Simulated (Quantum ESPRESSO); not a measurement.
# Li2O (Fm-3m): phonons by level of theory, part 3 of 5

How much do the vibrations of Li2O (Fm-3m) move from one level of theory to another?

Quantum ESPRESSO 7.5; DFT LDA, scalar-relativistic, plane waves, PseudoDojo norm-conserving pseudopotentials.

So far, mean static dielectric tensor (ions relaxed, fixed cell): step 6 (modes with the sum rule) 6.89.

## Step 8: Relaxing the cell and atoms, PBE, PseudoDojo NC

Each level has its own equilibrium cell, and frequencies belong to that cell.

The potential files change with the level, under the same file names as before.

This step: DFT PBE, scalar-relativistic, plane waves, PseudoDojo norm-conserving pseudopotentials (Quantum ESPRESSO 7.5).

relax.in

```
 &control
    calculation='vc-relax',
    prefix='x',
    outdir='./tmp',
    pseudo_dir='./pseudo',
    tprnfor=.true.,
    tstress=.true.,
    forc_conv_thr=2.0d-05,
    etot_conv_thr=1.0d-07,
    nstep=40,
 /
 &system
    ibrav=2,
    celldm(1)=8.48694095,
    nat=3,
    ntyp=2,
    ecutwfc=101,
    occupations='fixed',
    nbnd=8,
 /
 &electrons
    conv_thr=1.0d-11,
    mixing_beta=0.7,
    electron_maxstep=100,
 /
 &ions
 /
 &cell
    press_conv_thr=0.2,
 /
ATOMIC_SPECIES
 Li      6.9400  Li.upf
 O      15.9990  O.upf
ATOMIC_POSITIONS crystal
 Li     0.750000000   0.750000000   0.750000000
 Li     0.250000000   0.250000000   0.250000000
 O      0.000000000   0.000000000   0.000000000
K_POINTS automatic
 8 8 8 0 0 0
```

Started as:

```sh
> OMP_NUM_THREADS=1 mpirun -n 4 pw.x -nk 4 -in relax.in > relax.out
```

Log:

```text
[banners, grids, parts of the stress and lines that vanish by symmetry left out]
[banner, memory and clock lines left out]
Program PWSCF v.7.5

[...]
kinetic-energy cutoff     =     101.0000  Ry
     charge density cutoff     =     404.0000  Ry
     scf convergence threshold =      1.0E-11
[...]
energy convergence thresh.=      1.0E-07
     force convergence thresh. =      2.0E-05
     press convergence thresh. =      2.0E-01
     Exchange-correlation= PBE
                           (   1   4   3   4   0   0   0)
[...]
48 Sym. Ops., with inversion, found
[...]
number of k points=    29
[...]
End of self-consistent calculation
[...]
highest occupied, lowest unoccupied level (ev):     3.3963    8.5703
!    total energy              =     -62.13551468 Ry
[...]
convergence has been achieved in  11 iterations
[...]
charge density cutoff     =     404.0000  Ry
     scf convergence threshold =      1.0E-13
[...]
press convergence thresh. =      2.0E-01
     Exchange-correlation= PBE
                           (   1   4   3   4   0   0   0)
[...]
48 Sym. Ops., with inversion, found
[...]
number of k points=    29
[...]
End of self-consistent calculation
[...]
highest occupied, lowest unoccupied level (ev):     2.7879    7.7904
!    total energy              =     -62.13908836 Ry
[...]
convergence has been achieved in  13 iterations
[...]
atom    1 type  1   force =    -0.00000000   -0.00000000   -0.00000000
     atom    2 type  1   force =     0.00000000    0.00000000    0.00000000
     atom    3 type  2   force =     0.00000000    0.00000000    0.00000000
     Total force =     0.000000     Total SCF correction =     0.000000
[...]
total   stress  (Ry/bohr**3)                   (kbar)     P=        0.02
[...]
XML data file, charge density, pseudopotentials, collected wavefunctions
```

Run time: 14 s. Hardware: 4 MPI ranks of Arm Neoverse V2, shared host.

Relaxation path:

```
step  energy less that of the first step (eV)  largest force (eV/Å)  pressure (GPa)  volume (Å³)
   1                                   0.0000                0.0000            8.17        22.65
   2                                  -0.0357                0.0000            3.93        23.60
   3                                  -0.0484                0.0000            0.42        24.56
   4                                  -0.0485                0.0000            0.03        24.68
   5                                  -0.0485                0.0000            0.00        24.69
   6                                  -0.0486                0.0000            0.00        24.69
```

```
conventional cell, symmetrised  before  after  change
                         a (Å)   4.491  4.622  +2.9 %
                         b (Å)   4.491  4.622  +2.9 %
                         c (Å)   4.491  4.622  +2.9 %
              volume (Å³/atom)    7.55   8.23  +9.0 %
```

The relaxed structure:

```
CELL_PARAMETERS angstrom
-2.31120 0.00000 2.31120
0.00000 2.31120 2.31120
-2.31120 2.31120 0.00000
ATOMIC_POSITIONS crystal
Li 0.75000 0.75000 0.75000
Li 0.25000 0.25000 0.25000
O 0.00000 0.00000 0.00000
```

This step gave:

```
volume per atom   : 8.230 Å³
pressure          : 0.002 GPa
gap on the k-mesh : 5.002 eV
```

The volume changes by +9.0 % from the cell with which this run began.

## Step 9: Ground state, PBE, PseudoDojo NC

scf.in

```
 &control
    calculation='scf',
    prefix='x',
    outdir='./tmp',
    pseudo_dir='./pseudo',
    tprnfor=.true.,
    tstress=.true.,
 /
 &system
    ibrav=2,
    celldm(1)=8.73505319,
    nat=3,
    ntyp=2,
    ecutwfc=84.0,
    occupations='fixed',
    nbnd=8,
 /
 &electrons
    conv_thr=1.0d-12,
    mixing_beta=0.7,
    electron_maxstep=100,
 /
ATOMIC_SPECIES
 Li      6.9400  Li.upf
 O      15.9990  O.upf
ATOMIC_POSITIONS crystal
 Li     0.750000000   0.750000000   0.750000000
 Li     0.250000000   0.250000000   0.250000000
 O      0.000000000   0.000000000   0.000000000
K_POINTS automatic
 8 8 8 0 0 0
```

Started as:

```sh
> OMP_NUM_THREADS=1 mpirun -n 4 pw.x -nk 4 -in scf.in > scf.out
```

Log:

```text
[banners, grids, parts of the stress and lines that vanish by symmetry left out]
[banner, memory and clock lines left out]
Program PWSCF v.7.5

[...]
kinetic-energy cutoff     =      84.0000  Ry
     charge density cutoff     =     336.0000  Ry
     scf convergence threshold =      1.0E-12
[...]
Exchange-correlation= PBE
                           (   1   4   3   4   0   0   0)
[...]
48 Sym. Ops., with inversion, found
[...]
number of k points=    29
[...]
End of self-consistent calculation
[...]
highest occupied, lowest unoccupied level (ev):     2.7879    7.7904
!    total energy              =     -62.13905630 Ry
[...]
convergence has been achieved in  13 iterations
[...]
atom    1 type  1   force =     0.00000000    0.00000000    0.00000000
     atom    2 type  1   force =     0.00000000    0.00000000    0.00000000
     atom    3 type  2   force =     0.00000000    0.00000000    0.00000000
     Total force =     0.000000     Total SCF correction =     0.000000
[...]
total   stress  (Ry/bohr**3)                   (kbar)     P=       -0.28
[...]
XML data file, charge density, pseudopotentials, collected wavefunctions
```

It took 3.6 s on 4 MPI ranks.

Read from the output:

```
pressure : -0.02800 GPa
```

## Step 10: Linear response at Γ, PBE, PseudoDojo NC

It starts from a fresh copy of the ground state of step 9.

ph.in

```
phonons
 &inputph
    prefix='x',
    outdir='./tmp',
    fildyn='g.dyn',
    tr2_ph=1.0d-18,
    epsil=.true.,
 /
0.000000000000 0.000000000000 0.000000000000
```

Started as:

```sh
> OMP_NUM_THREADS=1 mpirun -n 4 ph.x -nk 4 -in ph.in > ph.out
```

Log:

```text
[banners, grids, parts of the stress and lines that vanish by symmetry left out]
[banner, memory and clock lines left out]
Program PHONON v.7.5

[...]
Exchange-correlation= PBE
                           (   1   4   3   4   0   0   0)
[...]
kinetic-energy cut-off    =      84.0000  Ry
     charge density cut-off    =     336.0000  Ry
     convergence threshold     =      1.0E-18
[...]
Exchange-correlation= PBE
                           (   1   4   3   4   0   0   0)
[...]
q = (   0.0000000   0.0000000   0.0000000 )
     49 Sym.Ops. (with q -> -q+G )
     G cutoff =  649.3976  (  17261 G-vectors)     FFT grid: ( 40, 40, 40)
     number of k points=    29
[...]
Mode symmetry, O_h (m-3m)  point group:
[...]
Dielectric constant
[...]
End of electric fields calculation
          Dielectric constant in cartesian axis
          (       2.903041985      -0.000000000      -0.000000000 )
[...]
Effective charges Sum: Mean:        0.00015
[...]
Effective charges (d Force / dE) in cartesian axis with asr applied:
           atom    1  Li    Mean Z*:        0.90606
[...]
atom    2  Li    Mean Z*:        0.90606
[...]
atom    3  O     Mean Z*:       -1.81213
[...]
q = (    0.000000000   0.000000000   0.000000000 )
[...]
freq (    1) =       0.134877 [THz] =       4.499019 [cm-1]
     freq (    2) =       0.134877 [THz] =       4.499019 [cm-1]
     freq (    3) =       0.134877 [THz] =       4.499019 [cm-1]
     freq (    4) =      12.764731 [THz] =     425.785580 [cm-1]
     freq (    5) =      12.764731 [THz] =     425.785580 [cm-1]
     freq (    6) =      12.764731 [THz] =     425.785580 [cm-1]
     freq (    7) =      15.638948 [THz] =     521.659162 [cm-1]
     freq (    8) =      15.638948 [THz] =     521.659162 [cm-1]
     freq (    9) =      15.638948 [THz] =     521.659162 [cm-1]
[...]
Mode symmetry, O_h (m-3m)  point group:
     freq (   1-   3) =          4.5  [cm-1]   --> T_1u G_15  G_4- I
     freq (   4-   6) =        425.8  [cm-1]   --> T_1u G_15  G_4- I
     freq (   7-   9) =        521.7  [cm-1]   --> T_2g G_25' G_5+ R
```

It took 53 s on 4 MPI ranks; 3.6 min of CPU time.

Numbers from this step:

```yaml
miss_of_the_charge_sum_rule: 1.40e-4 e
largest_acoustic_frequency_at_the_zone_centre_before_the_sum_rule: 4.5 cm⁻¹
highest_optical_zone_centre_mode_no_lo_to_term: 521.7 cm⁻¹
lowest_optical_zone_centre_mode: 425.8 cm⁻¹
mean_high_frequency_dielectric_constant: 2.903
largest_born_charge_in_size_third_of_the_trace: 1.812 e
```

Born charge (rows field, columns displacement), before the sum rule (e), principal values of the symmetric part by kind of site:

```
atom  atoms with these values    low  middle   high   mean
 Li1                        2   0.91    0.91   0.91   0.91
  O3                        1  -1.81   -1.81  -1.81  -1.81
```

In full for Li1:

```
0.91 0.00 0.00
0.00 0.91 0.00
0.00 0.00 0.91
```

The acoustic modes at Γ come out as far as 4.5 cm⁻¹ from zero, where they should vanish, a small numerical error; the Born charges miss their sum rule by 1.4e-4 e, which is good.

## Step 11: Modes with the sum rule, PBE, PseudoDojo NC

dynmat.in

```
 &input
    fildyn='g.dyn',
    asr='simple',
    fileig='dynmat.eig',
    lperm=.true.,
 /
```

Started as:

```sh
> dynmat.x -in dynmat.in > dynmat.out
```

Log:

```text
[banners, grids, parts of the stress and lines that vanish by symmetry left out]
[banner, memory and clock lines left out]
Program DYNMAT v.7.5

     Reading Dynamical Matrix from file g.dyn
     ...Force constants read
     ...epsilon and Z* read
     A direction for q was not specified:TO-LO splitting will be absent

     Polarizability (A^3 units)
     multiply by 0.611865 for Clausius-Mossotti correction
         3.739199   -0.000000   -0.000000
        -0.000000    3.739199    0.000000
[...]
IR activities are in (D/A)^2/amu units

# mode   [cm-1]    [THz]      IR
    1     -0.00   -0.0000    0.0000
    2     -0.00   -0.0000    0.0000
[...]
8    521.78   15.6427    0.0000
    9    521.78   15.6427    0.0000

Electronic dielectric permittivity tensor (relative, adimensional)
[...]
... with zone-center polar mode contributions
[...]
0.000000    7.759972    0.000000
        -0.000000    0.000000    7.759972

[end of the log left out, with the tail of the file of modes that dynmat.x writes under the same name]
```

Wall time 0.45 s (1 thread).

Read from the output:

- highest optical zone-centre mode (no LO-TO term): 521.8 cm⁻¹
- mean static dielectric constant: 7.76

Unit eigenvectors of the mass-weighted matrix after the sum rule; no LO-TO term. Modes at Γ, with each element's share of the kinetic energy:

```
mode  frequency (cm⁻¹)  symmetry  Li %  O %
   1               0.0  acoustic    46   54
   2               0.0  acoustic    46   54
   3               0.0  acoustic    46   54
   4             425.8       T1u    54   46
   5             425.8       T1u    54   46
   6             425.8       T1u    54   46
   7             521.8       T2g   100    0
   8             521.8       T2g   100    0
   9             521.8       T2g   100    0
```

Displacements in mode 4 (425.8 cm⁻¹), the largest set to 1:
```
Li1  0.00 -1.00  0.00
Li2  0.00 -1.00  0.00
O3   0.00  0.87  0.00
```

Displacements in mode 9 (521.8 cm⁻¹), the largest set to 1:
```
Li1 -0.49  1.00  0.12
Li2  0.49 -1.00 -0.12
O3   0.00  0.00  0.00
```

With PBE and PseudoDojo NC the highest optical mode lies at 522 cm⁻¹, -7.3 % from the first level, in a cell 9.0 % larger.

## Step 12: A frozen mode, PBE, PseudoDojo NC

The atoms are moved along one mode, by 0.015 Å at most in any Cartesian component, and the restoring forces give its frequency without the response code: a check of the response kernel of this functional.

frozen.in

```
 &control
    calculation='scf',
    prefix='x',
    outdir='./tmp',
    pseudo_dir='./pseudo',
    tprnfor=.true.,
 /
 &system
    ibrav=2,
    celldm(1)=8.73505319,
    nat=3,
    ntyp=2,
    ecutwfc=84.0,
    occupations='fixed',
    nbnd=8,
 /
 &electrons
    conv_thr=1.0d-11,
    mixing_beta=0.7,
    electron_maxstep=100,
 /
ATOMIC_SPECIES
 Li      6.9400  Li.upf
 O      15.9990  O.upf
ATOMIC_POSITIONS crystal
 Li     0.748717780   0.752047035   0.754443113
 Li     0.251282220   0.247952965   0.245556887
 O      0.000000000   0.000000000   0.000000000
K_POINTS automatic
 8 8 8 0 0 0
```

Started as:

```sh
> OMP_NUM_THREADS=1 mpirun -n 4 pw.x -nk 4 -in frozen.in > frozen.out
```

Log:

```text
[banner, memory and clock lines left out]
Program PWSCF v.7.5

     G-vector sticks info

     bravais-lattice index     =            2
     lattice parameter (alat)  =       8.7351  a.u.
     unit-cell volume          =     166.6237 (a.u.)^3
     number of atoms/cell      =            3
     number of atomic types    =            2
     number of electrons       =        12.00
     number of Kohn-Sham states=            8
     kinetic-energy cutoff     =      84.0000  Ry
     charge density cutoff     =     336.0000  Ry
     scf convergence threshold =      1.0E-11
     mixing beta               =       0.7000
     number of iterations used =            8  plain     mixing
     Exchange-correlation= PBE
                           (   1   4   3   4   0   0   0)

     celldm(1)=   8.735053  celldm(2)=   0.000000  celldm(3)=   0.000000
     celldm(4)=   0.000000  celldm(5)=   0.000000  celldm(6)=   0.000000

     crystal axes: (cart. coord. in units of alat)
               a(1) = (  -0.500000   0.000000   0.500000 )
               a(2) = (   0.000000   0.500000   0.500000 )
               a(3) = (  -0.500000   0.500000   0.000000 )

     reciprocal axes: (cart. coord. in units 2 pi/alat)
               b(1) = ( -1.000000 -1.000000  1.000000 )
               b(2) = (  1.000000  1.000000  1.000000 )
               b(3) = ( -1.000000  1.000000 -1.000000 )

     PseudoPot. # 1 for Li read from file:
     ./pseudo/Li.upf
     Pseudo is Norm-conserving, Zval =  3.0
     Using radial grid of 1944 points,  4 beta functions with:
                l(1) =   0
                l(2) =   0
                l(3) =   1
                l(4) =   1

     PseudoPot. # 2 for O  read from file:
     ./pseudo/O.upf
     Pseudo is Norm-conserving + core correction, Zval =  6.0
     Using radial grid of  936 points,  5 beta functions with:
                l(1) =   0
                l(2) =   0
                l(3) =   1
                l(4) =   1
                l(5) =   2

     atomic species   valence    mass     pseudopotential
     Li                3.00     6.94000     Li( 1.00)
     O                 6.00    15.99900     O ( 1.00)

      2 Sym. Ops., with inversion, found

   Cartesian axes

     site n.     atom                  positions (alat units)
         1        Li     tau(   1) = (  -0.7515804   0.7532451   0.7503824  )
         2        Li     tau(   2) = (  -0.2484196   0.2467549   0.2496176  )
         3        O      tau(   3) = (   0.0000000   0.0000000   0.0000000  )

     number of k points=   260

     Number of k-points >= 100: set verbosity='high' to print them.

     Dense  grid:    17261 G-vectors     FFT dimensions: (  40,  40,  40)

     Initial potential from superposition of free atoms

     starting charge      11.9909, renormalised to      12.0000
     Starting wfcs are    8 randomized atomic wfcs

     per-process dynamical memory:    33.7 Mb

     Self-consistent Calculation

     iteration #  1     ecut=    84.00 Ry     beta= 0.70
     Davidson diagonalization with overlap
     ethr =  1.00E-02,  avg # of iterations =  4.5

     total energy              =     -61.92923916 Ry
     estimated scf accuracy    <       0.45990179 Ry

     iteration #  2     ecut=    84.00 Ry     beta= 0.70
     Davidson diagonalization with overlap
     ethr =  3.83E-03,  avg # of iterations =  2.0

     total energy              =     -62.02844442 Ry
     estimated scf accuracy    <       0.60769328 Ry

     iteration #  3     ecut=    84.00 Ry     beta= 0.70
     Davidson diagonalization with overlap
     ethr =  3.83E-03,  avg # of iterations =  2.0

     total energy              =     -62.13841090 Ry
     estimated scf accuracy    <       0.00264766 Ry

     iteration #  4     ecut=    84.00 Ry     beta= 0.70
     Davidson diagonalization with overlap
     ethr =  2.21E-05,  avg # of iterations =  3.9

     total energy              =     -62.13867615 Ry
     estimated scf accuracy    <       0.00154948 Ry

     iteration #  5     ecut=    84.00 Ry     beta= 0.70
     Davidson diagonalization with overlap
     ethr =  1.29E-05,  avg # of iterations =  2.0

     total energy              =     -62.13890711 Ry
     estimated scf accuracy    <       0.00001117 Ry

     iteration #  6     ecut=    84.00 Ry     beta= 0.70
     Davidson diagonalization with overlap
     ethr =  9.31E-08,  avg # of iterations =  3.4

     total energy              =     -62.13891163 Ry
     estimated scf accuracy    <       0.00000613 Ry

     iteration #  7     ecut=    84.00 Ry     beta= 0.70
     Davidson diagonalization with overlap
     ethr =  5.11E-08,  avg # of iterations =  1.8

     total energy              =     -62.13891214 Ry
     estimated scf accuracy    <       0.00000030 Ry

     iteration #  8     ecut=    84.00 Ry     beta= 0.70
     Davidson diagonalization with overlap
     ethr =  2.47E-09,  avg # of iterations =  2.0

     total energy              =     -62.13891225 Ry
     estimated scf accuracy    <       0.00000003 Ry

     iteration #  9     ecut=    84.00 Ry     beta= 0.70
     Davidson diagonalization with overlap
     ethr =  2.16E-10,  avg # of iterations =  1.0

     total energy              =     -62.13891224 Ry
     estimated scf accuracy    <       0.00000001 Ry

     iteration # 10     ecut=    84.00 Ry     beta= 0.70
     Davidson diagonalization with overlap
     ethr =  9.02E-11,  avg # of iterations =  2.0

     total energy              =     -62.13891224 Ry
     estimated scf accuracy    <          1.1E-11 Ry

     iteration # 11     ecut=    84.00 Ry     beta= 0.70
     Davidson diagonalization with overlap
     ethr =  1.00E-13,  avg # of iterations =  3.5

     total energy              =     -62.13891224 Ry
     estimated scf accuracy    <          2.1E-11 Ry

     iteration # 12     ecut=    84.00 Ry     beta= 0.70
     Davidson diagonalization with overlap
     ethr =  1.00E-13,  avg # of iterations =  2.0

     End of self-consistent calculation

     Number of k-points >= 100: set verbosity='high' to print the bands.

     highest occupied, lowest unoccupied level (ev):     2.8178    7.7900

!    total energy              =     -62.13891224 Ry
     estimated scf accuracy    <          1.4E-12 Ry

     The total energy is the sum of the following terms:
     one-electron contribution =     -24.64144239 Ry
     hartree contribution      =      15.04887736 Ry
     xc contribution           =     -15.34895538 Ry
     ewald contribution        =     -37.19739184 Ry

     convergence has been achieved in  12 iterations

     Forces acting on atoms (cartesian axes, Ry/au):

     atom    1 type  1   force =     0.00198475   -0.00406042   -0.00052708
     atom    2 type  1   force =    -0.00198475    0.00406042    0.00052708
     atom    3 type  2   force =     0.00000000    0.00000000    0.00000000

     Total force =     0.006435     Total SCF correction =     0.000000

     XML data file, charge density, pseudopotentials, collected wavefunctions
```

Elapsed: 19 s, on 4 MPI ranks; 77 s of CPU time.

Numbers from this step:

| Property | Result |
| --- | --- |
| gap on the k-mesh | 4.972 eV |
| frequency from the forces | 522.7 cm⁻¹ |
| frequency from linear response | 521.8 cm⁻¹ |

The forces give 522.7 cm⁻¹ against 521.8 cm⁻¹ from linear response after the sum rule.

[end of part 3 of 5]

[Host names and launcher messages were left out of these logs when they were recorded.]

[Logs are printed without paths, hosts, clocks, repeated set-up lines and the standing remarks that a program may print on its own settings, such as how far it seeks lower states.]

[Hosts, paths, dates, database ids (printed as entryN), source tags and the programs' standing remarks are cut or masked in the printed files.]
